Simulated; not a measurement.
# Na_Mg in MgF2 (P4_2/mnm), charge +1

One charge state (+1) of a substitutional impurity in MgF2 (P4_2/mnm), run in a cell of 72 host atoms with 1 Mg taken out and 1 Na put in.

Calculated with an electronic-structure code; plane-wave PAW DFT, PBEsol; relaxation and single points of a defect supercell at fixed charge in a uniform background.

### 1. The starting structure

The cell holds 72 atoms: 23 Mg, 48 F and 1 Na. Its edges and angles: a = 9.279 Å, b = 9.279 Å, c = 9.191 Å, α = 90.0°, β = 90.0°, γ = 90.0°. It derives from MgF2 (space group P4_2/mnm). Nearest the centre at fractional (0.500, 0.500, 0.667): Na68 at 0.00 Å, F15 at 1.99 Å, F71 at 1.99 Å, F28 at 2.00 Å, F54 at 2.00 Å, F34 at 2.00 Å, F48 at 2.00 Å, Mg62 at 3.06 Å. The cell carries charge +1.

Structure file:

```xyz
72
Lattice="9.2787 0.0000 0.0000 0.0000 9.2787 0.0000 0.0000 0.0000 9.1909" Properties=species:S:1:pos:R:3 pbc="T T T"
Mg    2.3197    2.3197    1.5318
Mg    0.0000    0.0000    0.0000
F     3.2315    3.2315    0.0000
F     3.7276    0.9118    1.5318
F     1.4079    1.4079    0.0000
F     0.9118    3.7276    1.5318
Mg    2.3197    2.3197    4.5955
Mg    0.0000    0.0000    3.0636
F     3.2315    3.2315    3.0636
F     3.7276    0.9118    4.5955
F     1.4079    1.4079    3.0636
F     0.9118    3.7276    4.5955
Mg    2.3197    2.3197    7.6591
Mg    0.0000    0.0000    6.1273
F     3.2315    3.2315    6.1273
F     3.7276    0.9118    7.6591
F     1.4079    1.4079    6.1273
F     0.9118    3.7276    7.6591
Mg    2.3197    6.9591    1.5318
Mg    0.0000    4.6394    0.0000
F     3.2315    7.8709    0.0000
F     3.7276    5.5512    1.5318
F     1.4079    6.0472    0.0000
F     0.9118    8.3669    1.5318
Mg    2.3197    6.9591    4.5955
Mg    0.0000    4.6394    3.0636
F     3.2315    7.8709    3.0636
F     3.7276    5.5512    4.5955
F     1.4079    6.0472    3.0636
F     0.9118    8.3669    4.5955
Mg    2.3197    6.9591    7.6591
Mg    0.0000    4.6394    6.1273
F     3.2315    7.8709    6.1273
F     3.7276    5.5512    7.6591
F     1.4079    6.0472    6.1273
F     0.9118    8.3669    7.6591
Mg    6.9591    2.3197    1.5318
Mg    4.6394    0.0000    0.0000
F     7.8709    3.2315    0.0000
F     8.3669    0.9118    1.5318
F     6.0472    1.4079    0.0000
F     5.5512    3.7276    1.5318
Mg    6.9591    2.3197    4.5955
Mg    4.6394    0.0000    3.0636
F     7.8709    3.2315    3.0636
F     8.3669    0.9118    4.5955
F     6.0472    1.4079    3.0636
F     5.5512    3.7276    4.5955
Mg    6.9591    2.3197    7.6591
Mg    4.6394    0.0000    6.1273
F     7.8709    3.2315    6.1273
F     8.3669    0.9118    7.6591
F     6.0472    1.4079    6.1273
F     5.5512    3.7276    7.6591
Mg    6.9591    6.9591    1.5318
Mg    4.6394    4.6394    0.0000
F     7.8709    7.8709    0.0000
F     8.3669    5.5512    1.5318
F     6.0472    6.0472    0.0000
F     5.5512    8.3669    1.5318
Mg    6.9591    6.9591    4.5955
Mg    4.6394    4.6394    3.0636
F     7.8709    7.8709    3.0636
F     8.3669    5.5512    4.5955
F     6.0472    6.0472    3.0636
F     5.5512    8.3669    4.5955
Mg    6.9591    6.9591    7.6591
Na    4.6394    4.6394    6.1273
F     7.8709    7.8709    6.1273
F     8.3669    5.5512    7.6591
F     6.0472    6.0472    6.1273
F     5.5512    8.3669    7.6591
```

Known beforehand: the electronic dielectric constant, (2.03, 2.03, 2.06), and the static one, (5.73, 5.73, 4.84), from a response run on this crystal (DFPT, PBEsol) at that run's own cell.

The cell's shortest repeat is 9.2 Å.

The total moment is held at 2 μB.

### 2. Relaxing the atoms, PBEsol

Random displacements of about 0.05 Å break the site symmetry at the start, so that the relaxation can reach a distorted minimum if there is one. Forces are taken at one point at (¼, ¼, ¼). The cell holds 1 electron fewer than the neutral one, with a uniform background that keeps it neutral on the whole. The moment is locked at 2 μB to get this spin state; other moments, where tried, are runs of their own.

A first try with fixed occupations did not converge (146 cycles in all, 4.7 min). This run has a Fermi–Dirac width of 0.01 eV.

File qp1_M2.relax_smeared/input.yaml:

```yaml
crystal:
  lattice:
    - [4.63936861, 0.0, 0.0]
    - [0.0, 4.63936861, 0.0]
    - [0.0, 0.0, 3.06364118]
  atoms:
    - { symbol: Mg, position: [0.5, 0.5, 0.5] }
    - { symbol: Mg, position: [0.0, 0.0, 0.0] }
    - { symbol: F, position: [0.69653738, 0.69653738, 0.0] }
    - { symbol: F, position: [0.80346262, 0.19653738, 0.5] }
    - { symbol: F, position: [0.30346262, 0.30346262, 0.0] }
    - { symbol: F, position: [0.19653738, 0.80346262, 0.5] }
  supercell: [2, 2, 3]
  defects: [{ substitution: { at: 67, symbol: Na } }]
total_charge: 1
basis:
  ecutwfc: 420
  xc_grid: 2
hamiltonian:
  xc: pbesol
  pseudopotentials: { kind: paw, paw: { folder: soft_1 }, xc_functional: pbe }
kpoints:
  mp_grid: { grid: [1, 1, 1], shift: [0.25, 0.25, 0.25] }
magnetization:
  spin_polarized: true
  initial_magnetization: 2
  spin_locking: { lock_magnetization: hard }
scf:
  occupations: { method: fermi_dirac, width: 0.01 }
  max_iter: 100
output:
  forces: true
  charged_corrections: { epsilon: [2.03, 2.03, 2.06], static_epsilon: [5.73, 5.73, 4.84] }
relax:
  f_tol: 0.02
  max_steps: 80
  random_displacement: { amplitude: 0.05, seed: 2033 }
checkpoint:
  write: "../qp1_M2.relax_smeared.run"
  compress: false
  write_wavefunctions: true
  write_every: 100000
```

Run with:

```console
$ dft run input.yaml --threads 4 --pin off --max-ram 15073MiB --backend cpu --events-out ev --progress --plain --runs-dir out
```

Numbers of over 12 decimals in the logs are rounded to 6 here.

Log:

```text
[... repeated set-up lines and file paths are left out, and long positions are rounded to six places ...]
Engine: dft, aarch64-unknown-linux-gnu
Pseudopotentials: kind: paw
Pseudopotential: Mg, paw, valence charge 10, recommended cutoff 420 eV (normal), soft_1/Mg.paw
Pseudopotential: F, paw, valence charge 7, recommended cutoff 420 eV (normal), soft_1/F.paw
Pseudopotential: Na, paw, valence charge 9, recommended cutoff 420 eV (normal), soft_1/Na.paw
Functional definition: PBEsol
  exchange = pbesol_x
  correlation = pbesol_c
Crystal: 72 atoms, lattice volume = 791.292 Å³
Basis set: ecut = 420 eV, 15483 PW (Γ), exchange–correlation on 128×128×128 points (8 copies of the dense FFT grid, shifted against one another)
Bands: 360, of which v1, the nominal top of the filled ones, is band 287 counted from 1 (286 counted from 0)
Symmetry: 1 space group operations
k-points: 1
Non-local potential: Mg, projectors of the file, l = 0: 3, l = 1: 2, l = 2: 1
Non-local potential: F, projectors of the file, l = 0: 2, l = 1: 2, l = 2: 1
Non-local potential: Na, projectors of the file, l = 0: 3, l = 1: 2, l = 2: 1
PAW form: soft (Blöchl's): semilocal exchange-correlation on the pseudo side does not see the compensation charge
PAW frozen core: Mg, regenerated for the run's functional, and the local potential with it (the file was generated under x = pbe(κ = 0.804, μ = 0.219515), c = pbe(β = 0.066725))
PAW frozen core: F, regenerated for the run's functional, and the local potential with it (the file was generated under x = pbe(κ = 0.804, μ = 0.219515), c = pbe(β = 0.066725))
PAW frozen core: Na, regenerated for the run's functional, and the local potential with it (the file was generated under x = pbe(κ = 0.804, μ = 0.219515), c = pbe(β = 0.066725))
PAW one-centre angular grid: Mg, 110 points (default); XC on 64 Gauss nodes
PAW one-centre angular grid: F, 110 points (default); XC on 64 Gauss nodes
PAW one-centre angular grid: Na, 110 points (default); XC on 64 Gauss nodes
Initial density: superposition of atomic densities (chi_scale 0.1, normalization cell, long waves kept (reshape's long-wave potential 0.05 eV rms))
Starting moments: Σ|m| = 2 μB on 72 of 72 sites
Initial wavefunctions: pseudopotential atomic-orbital guess
Functional: x = pbesol(κ = 0.804, μ = 0.123457), c = pbesol(β = 0.046)
SCF iter   1: F=—  HF=-84017.757280 eV  |F-HF|=—  |Δ(HF+E_count)|=         —  Δρ=6.35e-2 (↑5.69e-2 ↓6.35e-2)  dr2=7.99e1  dr2_m=4.19e-1  M=2.000 μB ∫|m|=2.075 μB  β_m=0.30  ethr=3.10e-3  ⟨swp⟩=6.0  Hψ=2762  notcnv=0  defer=44
preconditioner: auto → Resta (q_TF=auto, 2.586 Å⁻¹)  ε∞=3.0  [insulator: Δε(μ)=0.050 eV  Ē_g=18.177 eV  σ=0.010 eV  W_gap=0.85  n_scr=250 (ndim 8)  ℏωp=25.8 eV  f_vac=0.003  D(μ)=13.85/eV (n_scr^D=80)  ε∞_Penn≈3.0]
spin=Collinear: Resta preconditioning applied to the charge; magnetization (m = ρ↑ − ρ↓) channel mixes plain (no charge-response kernel on spin).
SCF iter   2: F=—  HF=-83999.531150 eV  |F-HF|=—  |Δ(HF+E_count)|=    1.82e1  Δρ=4.23e-2 (↑3.38e-2 ↓4.23e-2)  dr2=3.44e1  dr2_m=7.73e-1  M=2.000 μB ∫|m|=2.117 μB  β_m=0.48  ethr=3.10e-3  ⟨swp⟩=2.0  Hψ=1366  notcnv=0  defer=136
SCF iter   3: F=—  HF=-83992.182749 eV  |F-HF|=—  |Δ(HF+E_count)|=    7.35e0  Δρ=2.89e-2 (↑1.65e-2 ↓2.89e-2)  dr2=1.33e1  dr2_m=7.22e-1  M=2.000 μB ∫|m|=2.172 μB  β_m=0.51  ethr=3.10e-3  ⟨swp⟩=3.0  Hψ=1126  notcnv=0  defer=136
SCF iter   4: F=—  HF=-83989.799744 eV  |F-HF|=—  |Δ(HF+E_count)|=    2.38e0  Δρ=1.60e-2 (↑7.73e-3 ↓1.60e-2)  dr2=4.43e0  dr2_m=3.14e-1  M=2.000 μB ∫|m|=2.130 μB  β_m=0.56  ethr=2.31e-3  ⟨swp⟩=2.0  Hψ=985  notcnv=0  defer=136
SCF iter   5: F=—  HF=-83989.331614 eV  |F-HF|=—  |Δ(HF+E_count)|=   4.68e-1  Δρ=2.08e-2 (↑5.02e-3 ↓2.08e-2)  dr2=4.39e0  dr2_m=6.08e-1  M=2.000 μB ∫|m|=2.192 μB  β_m=0.46  ethr=7.72e-4  ⟨swp⟩=2.5  Hψ=980  notcnv=0  defer=136
SCF iter   6: F=—  HF=-83988.926383 eV  |F-HF|=—  |Δ(HF+E_count)|=   4.05e-1  Δρ=1.38e-2 (↑3.28e-3 ↓1.38e-2)  dr2=1.75e0  dr2_m=3.10e-1  M=2.000 μB ∫|m|=2.157 μB  β_m=0.53  ethr=7.65e-4  ⟨swp⟩=2.0  Hψ=597  notcnv=0  defer=136
SCF iter   7: F=—  HF=-83988.913413 eV  |F-HF|=—  |Δ(HF+E_count)|=   1.30e-2  Δρ=8.36e-3 (↑2.74e-3 ↓8.36e-3)  dr2=8.63e-1  dr2_m=1.06e-1  M=2.000 μB ∫|m|=2.147 μB  β_m=0.53  ethr=3.05e-4  ⟨swp⟩=2.0  Hψ=751  notcnv=0  defer=136
SCF iter   8: F=—  HF=-83988.930705 eV  |F-HF|=—  |Δ(HF+E_count)|=   1.73e-2  Δρ=9.81e-3 (↑1.96e-3 ↓9.81e-3)  dr2=9.17e-1  dr2_m=1.52e-1  M=2.000 μB ∫|m|=2.149 μB  β_m=0.44  ethr=1.50e-4  ⟨swp⟩=2.5  Hψ=718  notcnv=0  defer=136
SCF iter   9: F=—  HF=-83988.902562 eV  |F-HF|=—  |Δ(HF+E_count)|=   2.81e-2  Δρ=5.12e-3 (↑1.29e-3 ↓5.12e-3)  dr2=2.78e-1  dr2_m=4.37e-2  M=2.000 μB ∫|m|=2.142 μB  β_m=0.44  ethr=1.50e-4  ⟨swp⟩=2.0  Hψ=593  notcnv=0  defer=136
SCF iter  10: F=—  HF=-83988.916706 eV  |F-HF|=—  |Δ(HF+E_count)|=   1.41e-2  Δρ=5.48e-3 (↑9.88e-4 ↓5.48e-3)  dr2=3.28e-1  dr2_m=4.81e-2  M=2.000 μB ∫|m|=2.143 μB  β_m=0.37  ethr=4.84e-5  ⟨swp⟩=3.0  Hψ=752  notcnv=0  defer=136
SCF iter  11: F=—  HF=-83988.912421 eV  |F-HF|=—  |Δ(HF+E_count)|=   4.28e-3  Δρ=4.27e-3 (↑6.36e-4 ↓4.27e-3)  dr2=1.40e-1  dr2_m=3.31e-2  M=2.000 μB ∫|m|=2.144 μB  β_m=0.36  ethr=4.84e-5  ⟨swp⟩=3.0  Hψ=599  notcnv=0  defer=136
SCF iter  12: F=—  HF=-83988.915325 eV  |F-HF|=—  |Δ(HF+E_count)|=   2.90e-3  Δρ=3.53e-3 (↑5.38e-4 ↓3.53e-3)  dr2=1.08e-1  dr2_m=2.13e-2  M=2.000 μB ∫|m|=2.139 μB  β_m=0.28  ethr=2.44e-5  ⟨swp⟩=2.0  Hψ=593  notcnv=0  defer=136
SCF iter  13: F=—  HF=-83988.912299 eV  |F-HF|=—  |Δ(HF+E_count)|=   3.03e-3  Δρ=1.54e-3 (↑4.44e-4 ↓1.54e-3)  dr2=1.77e-2  dr2_m=4.70e-3  M=2.000 μB ∫|m|=2.140 μB  β_m=0.32  ethr=1.88e-5  ⟨swp⟩=3.0  Hψ=595  notcnv=0  defer=136
SCF iter  14: F=—  HF=-83988.913338 eV  |F-HF|=—  |Δ(HF+E_count)|=   1.04e-3  Δρ=8.14e-4 (↑2.53e-4 ↓8.14e-4)  dr2=6.22e-3  dr2_m=1.31e-3  M=2.000 μB ∫|m|=2.139 μB  β_m=0.29  ethr=3.08e-6  ⟨swp⟩=2.0  Hψ=621  notcnv=0  defer=136
SCF iter  15: F=—  HF=-83988.915685 eV  |F-HF|=—  |Δ(HF+E_count)|=   2.35e-3  Δρ=1.21e-3 (↑2.27e-4 ↓1.21e-3)  dr2=1.29e-2  dr2_m=2.51e-3  M=2.000 μB ∫|m|=2.139 μB  β_m=0.22  ethr=1.08e-6  ⟨swp⟩=2.0  Hψ=724  notcnv=0  defer=136
SCF iter  16: F=—  HF=-83988.915436 eV  |F-HF|=—  |Δ(HF+E_count)|=   2.50e-4  Δρ=1.86e-4 (↑1.37e-4 ↓1.86e-4)  dr2=4.30e-4  dr2_m=6.75e-5  M=2.000 μB ∫|m|=2.139 μB  β_m=0.26  ethr=1.08e-6  ⟨swp⟩=1.0  Hψ=584  notcnv=0  defer=136
SCF iter  17: F=—  HF=-83988.915545 eV  |F-HF|=—  |Δ(HF+E_count)|=   1.10e-4  Δρ=2.70e-4 (↑7.94e-5 ↓2.70e-4)  dr2=5.42e-4  dr2_m=1.28e-4  M=2.000 μB ∫|m|=2.139 μB  β_m=0.26  ethr=7.49e-8  ⟨swp⟩=2.0  Hψ=622  notcnv=0  defer=136
[...]
SCF iter  14: F=—  HF=-83990.329593 eV  |F-HF|=—  |Δ(HF+E_count)|=   8.98e-9  Δρ=7.57e-6 (↑1.80e-6 ↓7.57e-6)  dr2=4.68e-7  dr2_m=9.58e-8  M=2.000 μB ∫|m|=2.136 μB  β_m=0.11  ethr=2.01e-10  ⟨swp⟩=1.0  Hψ=584  notcnv=0  defer=136
iter 15 did not close the SCF: its close was put off for a magnetic moment that had not settled (scf_convergence_deferred on its scf_iter line)
SCF iter  15: F=-83990.329593 eV  HF=-83990.329593 eV  |F-HF|=1.32e-9  |Δ(HF+E_count)|=   5.01e-9  Δρ=1.84e-6 (↑1.34e-6 ↓1.84e-6)  dr2=3.61e-8  dr2_m=4.05e-9  M=2.000 μB ∫|m|=2.136 μB  β_m=0.20  ethr=1.74e-11  ⟨swp⟩=2.0  Hψ=1877  notcnv=0
iter 16 did not close the SCF: its close was put off for a magnetic moment that had not settled (scf_convergence_deferred on its scf_iter line)
SCF iter  16: F=-83990.329593 eV  HF=-83990.329593 eV  |F-HF|=7.04e-9  |Δ(HF+E_count)|=   3.16e-9  Δρ=1.16e-6 (↑9.88e-7 ↓1.16e-6)  dr2=1.69e-8  dr2_m=1.38e-9  M=2.000 μB ∫|m|=2.136 μB  β_m=0.38  ethr=6.29e-12  ⟨swp⟩=1.0  Hψ=1312  notcnv=0
iter 17 did not close the SCF: its close was put off for a magnetic moment that had not settled (scf_convergence_deferred on its scf_iter line)
SCF iter  17: F=-83990.329593 eV  HF=-83990.329593 eV  |F-HF|=3.52e-8  |Δ(HF+E_count)|=   9.07e-9  Δρ=2.30e-6 (↑4.18e-7 ↓2.30e-6)  dr2=4.69e-8  dr2_m=8.92e-9  M=2.000 μB ∫|m|=2.136 μB  β_m=0.32  ethr=2.95e-12  ⟨swp⟩=1.0  Hψ=1597  notcnv=0  recentre
iter 18 did not close the SCF: its close was put off for a magnetic moment that had not settled (scf_convergence_deferred on its scf_iter line)
SCF iter  18: F=-83990.329593 eV  HF=-83990.329593 eV  |F-HF|=6.68e-8  |Δ(HF+E_count)|=   2.56e-9  Δρ=2.92e-6 (↑2.73e-7 ↓2.92e-6)  dr2=7.93e-8  dr2_m=1.43e-8  M=2.000 μB ∫|m|=2.136 μB  β_m=0.22  ethr=2.95e-12  ⟨swp⟩=1.0  Hψ=1614  notcnv=0
iter 19 did not close the SCF: its close was put off for a magnetic moment that had not settled (scf_convergence_deferred on its scf_iter line)
SCF iter  19: F=-83990.329593 eV  HF=-83990.329593 eV  |F-HF|=1.12e-8  |Δ(HF+E_count)|=   1.05e-9  Δρ=1.24e-6 (↑1.64e-7 ↓1.24e-6)  dr2=1.39e-8  dr2_m=2.60e-9  M=2.000 μB ∫|m|=2.136 μB  β_m=0.16  ethr=2.95e-12  ⟨swp⟩=1.0  Hψ=1588  notcnv=0
SCF iter  20: F=-83990.329593 eV  HF=-83990.329593 eV  |F-HF|=9.46e-10  |Δ(HF+E_count)|=  2.18e-10  Δρ=4.19e-7 (↑1.46e-7 ↓4.19e-7)  dr2=1.91e-9  dr2_m=2.67e-10  M=2.000 μB ∫|m|=2.136 μB  ethr=2.42e-12  ⟨swp⟩=1.0  Hψ=1312  notcnv=0
SCF 5 converged in 20 iterations: F = -83990.329593 eV  dr2 = 1.91e-9
relax step   5: F+E_penalty+E_count = -83990.32959332 eV  Δ(F+E_penalty+E_count) = -5.992e-4 eV  max|allowed force component| = 3.331e-3 eV/Å  Δτ_max = 0.0044 Å  (20 SCF iters, accepted)
NSCF: frozen V_eff on 1 k-points
the band table was solved once a step of the walk had ended and its energy, with any forces and stress, was formed, with the checks that follow a solve (2687 applications of the Hamiltonian). They found nothing against the state; [...]
SCF converged after 20 iterations
Stability checked in part: among states of this total moment the steps that led to this state did not find it unstable. No probe was made; neither looks for a lower state of another moment (fixed_total_moment; see scf.lower_state_search)
Magnetization: 2.0000 μB (288.0000 up, 286.0000 down)
Absolute magnetization: 2.1370 μB (∫|ρ↑−ρ↓|, with the PAW one-centre terms)
Spin contamination: 0.0010 ħ² per cell (⟨S²⟩ above its minimum at these occupations)
Per-site moments (μB) at R_I (Å): [(-0.000271504, 0.820286), (-0.000192218, 0.817158), (0.044682, 0.825267), [... 69 left out ...]
Free energy (F): -83990.329593 eV
Harris-Foulkes:  -83990.329593 eV  (|F-HF|=9.46e-10)
Internal energy: -83990.311163 eV  (E = F + TS)
E sigma→0 (E₀):  -83990.320378 eV
Entropy (-TS):   -0.018430 eV (-0.256 meV/atom)
Fermi energy:    1.869132 (↑ 5.785122, ↓ 1.863479) eV
--- Per-component energies (eV) ---
  E_band       = -9782.378707
  E_kinetic    = 11273.195718
  E_local      = -66192.413031  (includes V_loc(G=0)·N_el)
  E_nonlocal   = 8972.014287
  E_hartree    = 23142.763477
  E_xc         = -4306.200033
  E_vxc        = -5561.668130  (∫ρ·V_xc dr)
  E_paw        = -16462.872404  (= ΣΔE_a)
  E_vpaw       = -4559.063973  (= ΣTr[D̂ρ^β])
  E_aug_tail   = 0.029436  (compensation charges beyond the density's cutoff)
  E_ewald      = -40420.274389
  E_core_change = 3.445775  (= ΣΔE_core)
  E_smearing   = -0.018430  (= −TS)
  E_closure    = -0.000000  (closes the sum)
  E_deformation_potential = 12.814892  (in the stress; not in F)
  Σ components = -83990.329593   (vs F -83990.329593, Δ=0.00e0)
--- Forces (eV/Å), atoms counted from 1 ---
  atom   1  Mg    -0.00049365    -0.00041803    -0.00333107
  atom   2  Mg     0.00140662     0.00139116     0.00124159
  [... 12 atoms left out ...]
  atom  15  F     -0.00026781     0.00065301     0.00136043
  [... 12 atoms left out ...]
  atom  28  F     -0.00066700     0.00001385    -0.00071850
  [... 5 atoms left out ...]
  atom  34  F      0.00052840     0.00105391     0.00076529
  atom  35  F      0.00000747     0.00035109    -0.00058704
  [... 12 atoms left out ...]
  atom  48  F     -0.00001803    -0.00102970    -0.00035143
  [... 5 atoms left out ...]
  atom  54  F      0.00115006     0.00040062     0.00074775
  [... 1 atom left out ...]
  atom  56  Mg    -0.00035303    -0.00139266     0.00064997
  [... 5 atoms left out ...]
  atom  62  Mg     0.00007130     0.00020472    -0.00028635
  [... 5 atoms left out ...]
  atom  68  Na     0.00067067    -0.00043475    -0.00017148
  [... 2 atoms left out ...]
  atom  71  F     -0.00064977    -0.00097017    -0.00112457
  [... 1 atom left out ...]
  max |Σ_I F_I| component: 8.72e-6 eV/Å
--- Charged-cell corrections in eV (Makov–Payne, q = +1.000 e, ε = [5.730, 5.730, 4.840]) ---
  F (periodic)     = -83990.329593  (uncorrected; the corrections below are reported, never added to it)
  E_corr1          = +0.406973  (monopole, q²α_M/2ε̄L, of the cell on which ε is isotropic)
  F Makov-Payne    = -83989.922621  (F + E_corr1; no measured alignment; for a localised charge, not one spread in a band: unchecked)
  no potential alignment in this run, which stands beside a crystal: run the host's input off dft write-host-input, and read the two finished runs by dft place-levels (neither reads a slab, a wire or a sheet, whose cell leaves a vacuum)
--- Band table (eV) ---
  k-point 0 ↑: bands = ["-68.3327", "-68.3323", "-68.3124", "-68.3119", [... 352 left out ...] "17.7831", "17.8306", "17.9112", "17.9363"]
  k-point 0 ↓: bands = ["-68.3329", "-68.3326", "-68.3127", "-68.3122", [... 352 left out ...] "17.7976", "17.8384", "17.9209", "17.9471"]
--- Relaxed structure (5 steps of the walk, 5 accepted, 0 SCFs on fresh bases) ---
  F+E_penalty+E_count = -83990.32959332 eV   max|allowed force component| = 3.331e-3 eV/Å
  atoms:
    - { symbol: Mg, position: [0.249752, 0.248985, 0.166435] }
    - { symbol: Mg, position: [0.000177, -0.000576, 0.000509] }
    [... 12 atoms left out ...]
    - { symbol: F, position: [0.338487, 0.337598, 0.666566] }
    [... 12 atoms left out ...]
    - { symbol: F, position: [0.394579, 0.604352, 0.480281] }
    [... 5 atoms left out ...]
    - { symbol: F, position: [0.395185, 0.604944, 0.852799] }
    - { symbol: F, position: [0.152257, 0.651061, 0.666620] }
    [... 12 atoms left out ...]
    - { symbol: F, position: [0.605141, 0.393935, 0.480326] }
    [... 5 atoms left out ...]
    - { symbol: F, position: [0.605735, 0.394515, 0.852764] }
    [... 1 atom left out ...]
    - { symbol: Mg, position: [0.500125, 0.499388, 0.002221] }
    [... 5 atoms left out ...]
    - { symbol: Mg, position: [0.500240, 0.499489, 0.330862] }
    [... 5 atoms left out ...]
    - { symbol: Na, position: [0.500126, 0.499485, 0.666545] }
    [... 2 atoms left out ...]
    - { symbol: F, position: [0.661939, 0.661210, 0.666530] }
    [... 1 atom left out ...]
```

Run time: 5 min. Hardware: 4 threads of Arm Neoverse V1, shared host; peak memory 3.2 GiB.

Step by step:

| step | energy less that of the first step (eV) | largest force component (eV/Å) |
| --- | --- | --- |
| 1 | 0.0000 | 1.3417 |
| 2 | -0.6869 | 0.8882 |
| 3 | -1.4045 | 0.0873 |
| 4 | -1.4134 | 0.0211 |
| 5 | -1.4140 | 0.0033 |

The atoms that moved most (Å, from the sites as typed, ahead of the random displacement, the mean shift of all atoms taken out):

| atom | dx | dy | dz | length |
| --- | --- | --- | --- | --- |
| F28 | -0.068 | 0.062 | -0.180 | 0.202 |
| F34 | -0.062 | 0.067 | 0.180 | 0.202 |
| F48 | 0.062 | -0.067 | -0.180 | 0.202 |
| F54 | 0.068 | -0.062 | 0.180 | 0.202 |
| F71 | 0.093 | 0.093 | 0.000 | 0.132 |
| F15 | -0.092 | -0.094 | 0.000 | 0.132 |
| F39 | 0.040 | -0.026 | 0.012 | 0.049 |
| F29 | -0.040 | 0.026 | -0.012 | 0.049 |

The largest force component ends at 0.0033 eV/Å, within the tolerance of 0.02 eV/Å. The energy fell by 1.41 eV, counted from the randomly displaced start.

Neighbours of Na68 at the end:

| atom | distance (Å) |
| --- | --- |
| F15 | 2.123 |
| F71 | 2.123 |
| F34 | 2.199 |
| F28 | 2.199 |
| F48 | 2.200 |
| F54 | 2.200 |
| Mg56 | 3.085 |
| Mg62 | 3.085 |

(Part 1 of 2 ends here.)

[Logs are printed without paths, hosts, clocks, repeated set-up lines and the standing remarks that a program may print on its own settings, such as how far it seeks lower states.]

[Hosts, paths, dates, database ids (printed as entryN), source tags and the programs' standing remarks are cut or masked in the printed files.]

[A defect's name tells the site on which it was built; relaxed atoms can leave that site.]

[For some hosts the program warned that the k-mesh of the response run may be too coarse for force constants and the static dielectric constant; such warnings are not shown here.]
